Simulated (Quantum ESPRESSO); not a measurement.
# Calculated records

### CaO (Lime): third-order response

The structure is cubic, space group Fm-3m (No. 225). Conventional cell: a = 4.704 Å, b = 4.704 Å, c = 4.704 Å, α = 90.00°, β = 90.00°, γ = 90.00°. Nearest to Ca lie 6 O at 2.35 Å. Nearest to O lie 6 Ca at 2.35 Å. Farther neighbours and most contacts between anions are not listed.

```xyz
2
Lattice="-2.3521 0.0000 2.3521 0.0000 2.3521 2.3521 -2.3521 2.3521 0.0000" Properties=species:S:1:pos:R:3 pbc="T T T"
Ca    0.0000    0.0000    0.0000
O    -2.3521    2.3521    2.3521
```

| Property | Result |
| --- | --- |
| method | DFT LDA, scalar-relativistic, plane waves, PseudoDojo norm-conserving pseudopotentials |
| program | Quantum ESPRESSO 8.0 development, patched |
| settings of one run | cutoff 84 Ry, 8×8×8 k-mesh, fixed occupations, response threshold 1.00e-18, field response on, Raman on, q point (0, 0, 0) |
| notes | These are harmonic frequencies at zero temperature: anharmonic shifts and linewidths and thermal expansion are left out. |
| space group after relaxation | Fm-3m |
| volume per atom | 13.0 Å³ |
| gap on the k-mesh | 3.45 eV |
| highest optical zone-centre mode (no LO-TO term) | 290.9 cm⁻¹ |
| highest mode moved by the LO-TO term | 571.3 cm⁻¹ |
| mean high-frequency dielectric constant | 3.87 |
| largest Born charge in size (third of the trace) | 2.38 e |
| mean static dielectric constant | 14.9 |
| imaginary optical modes at the zone centre (no q mesh in this session) | none |

No mode is Raman active in this structure; the strongest infrared line lies at 291 cm⁻¹. At the LDA level the optical modes of CaO (Lime) at the zone centre (no LO-TO term) lie at 291 cm⁻¹.

**InP (F-43m): Raman and infrared activity**

Symmetry: F-43m, No. 216, cubic system. The conventional cell has a = 5.823 Å, b = 5.823 Å, c = 5.823 Å, α = 90.00°, β = 90.00°, γ = 90.00°. In has 4 P at 2.52 Å nearest. Nearest to P lie 4 In at 2.52 Å. Farther neighbours are not listed.

```
In P
1.0
    -2.91129    0.00000    2.91129
     0.00000    2.91129    2.91129
    -2.91129    2.91129    0.00000
In P
1 1
Direct
  0.00000 0.00000 0.00000
  0.25000 0.25000 0.25000
```

| Item | Value |
| --- | --- |
| method | DFT LDA, scalar-relativistic, plane waves, PseudoDojo norm-conserving pseudopotentials |
| program | Quantum ESPRESSO 8.0 development, patched |
| settings of one run | cutoff 70 Ry, 12×12×12 k-mesh, fixed occupations, response threshold 1.00e-18, field response on, Raman on, q point (0, 0, 0) |
| notes | The database entry behind the starting cell differs from later determinations by our own check (0.1 to 0.3 % short, probably kX units). The field response is not converged in its k mesh. ε∞, the Born charges and what follows from them are probably not converged in the k mesh. These are harmonic frequencies at zero temperature: anharmonic shifts and linewidths and thermal expansion are left out. |
| space group after relaxation | F-43m |
| volume per atom | 24.7 Å³ |
| gap on the k-mesh | 0.595 eV |
| highest optical zone-centre mode (no LO-TO term) | 304.2 cm⁻¹ |
| highest mode moved by the LO-TO term (probably not converged in the k mesh) | 334.1 cm⁻¹ |
| mean high-frequency dielectric constant (probably not converged in the k mesh) | 13.2 |
| largest Born charge in size (third of the trace) (probably not converged in the k mesh) | 2.49 e |
| mean static dielectric constant (probably not converged in the k mesh) | 15.9 |
| imaginary optical modes at the zone centre (no q mesh in this session) | none |

The largest Raman activity of InP (F-43m) lies at 304 cm⁻¹ and the strongest infrared line at 304 cm⁻¹ (transverse modes). At the LDA level the optical modes of InP (F-43m) at the zone centre (no LO-TO term) lie at 304 cm⁻¹.

Wall times in the study that this comes from, which may hold more runs than are used here (LDA, 2 atoms), on shared hosts:

| program | run | formula | k-mesh | cutoff | hardware | runs | wall time |
| --- | --- | --- | --- | --- | --- | --- | --- |
| Quantum ESPRESSO's pw.x | SCF | InP | 6×6×6 | 70 Ry | 4 MPI ranks of Intel Xeon at 2.70GHz | 1 | 6.2 s |
| Quantum ESPRESSO's pw.x | cell relaxation | InP | 10×10×10 | 84 Ry | 4 MPI ranks of Intel Xeon at 2.70GHz | 1 | 74 s |
| Quantum ESPRESSO's pw.x | SCF | InP | 12×12×12 | 70 Ry | 4 MPI ranks of Intel Xeon at 2.70GHz | 1 | 24 s |
| Quantum ESPRESSO's ph.x | phonons by linear response | InP | 12×12×12 | 70 Ry | 4 MPI ranks of Intel Xeon at 2.70GHz | 1 | 24 min |
| Quantum ESPRESSO's dynmat.x | zone-centre modes, IR and Raman | InP | 12×12×12 | 70 Ry | 1 thread of Intel Xeon at 2.70GHz | 3 | 0.67 to 0.73 s each |
| Quantum ESPRESSO's dynmat.x | zone-centre modes, IR and Raman (altered settings) | InP | 12×12×12 | 70 Ry | 1 thread of Intel Xeon at 2.70GHz | 1 | 0.72 s |
| Quantum ESPRESSO's pw.x | SCF | CaO | 6×6×6 | 84 Ry | 4 MPI ranks of Intel Xeon at 2.70GHz | 1 | 4.5 s |
| Quantum ESPRESSO's pw.x | cell relaxation | CaO | 8×8×8 | 101 Ry | 4 MPI ranks of Intel Xeon at 2.70GHz | 1 | 43 s |
| Quantum ESPRESSO's pw.x | SCF | CaO | 8×8×8 | 84 Ry | 4 MPI ranks of Intel Xeon at 2.70GHz | 1 | 6.8 s |
| Quantum ESPRESSO's ph.x | phonons by linear response | CaO | 8×8×8 | 84 Ry | 4 MPI ranks of Intel Xeon at 2.70GHz | 1 | 3.6 min |
| Quantum ESPRESSO's dynmat.x | zone-centre modes, IR and Raman | CaO | 8×8×8 | 84 Ry | 1 thread of Intel Xeon at 2.70GHz | 3 | 0.7 to 0.74 s each |
| Quantum ESPRESSO's dynmat.x | zone-centre modes, IR and Raman (altered settings) | CaO | 8×8×8 | 84 Ry | 1 thread of Intel Xeon at 2.70GHz | 1 | 0.68 s |

Each time is that of one step. Some steps read the files of earlier runs, which need not all be listed here.

[Host names and launcher messages were left out of these logs when they were recorded.]

[Logs are printed without paths, hosts, clocks, repeated set-up lines and the standing remarks that a program may print on its own settings, such as how far it seeks lower states.]

[Hosts, paths, dates, database ids (printed as entryN), source tags and the programs' standing remarks are cut or masked in the printed files.]
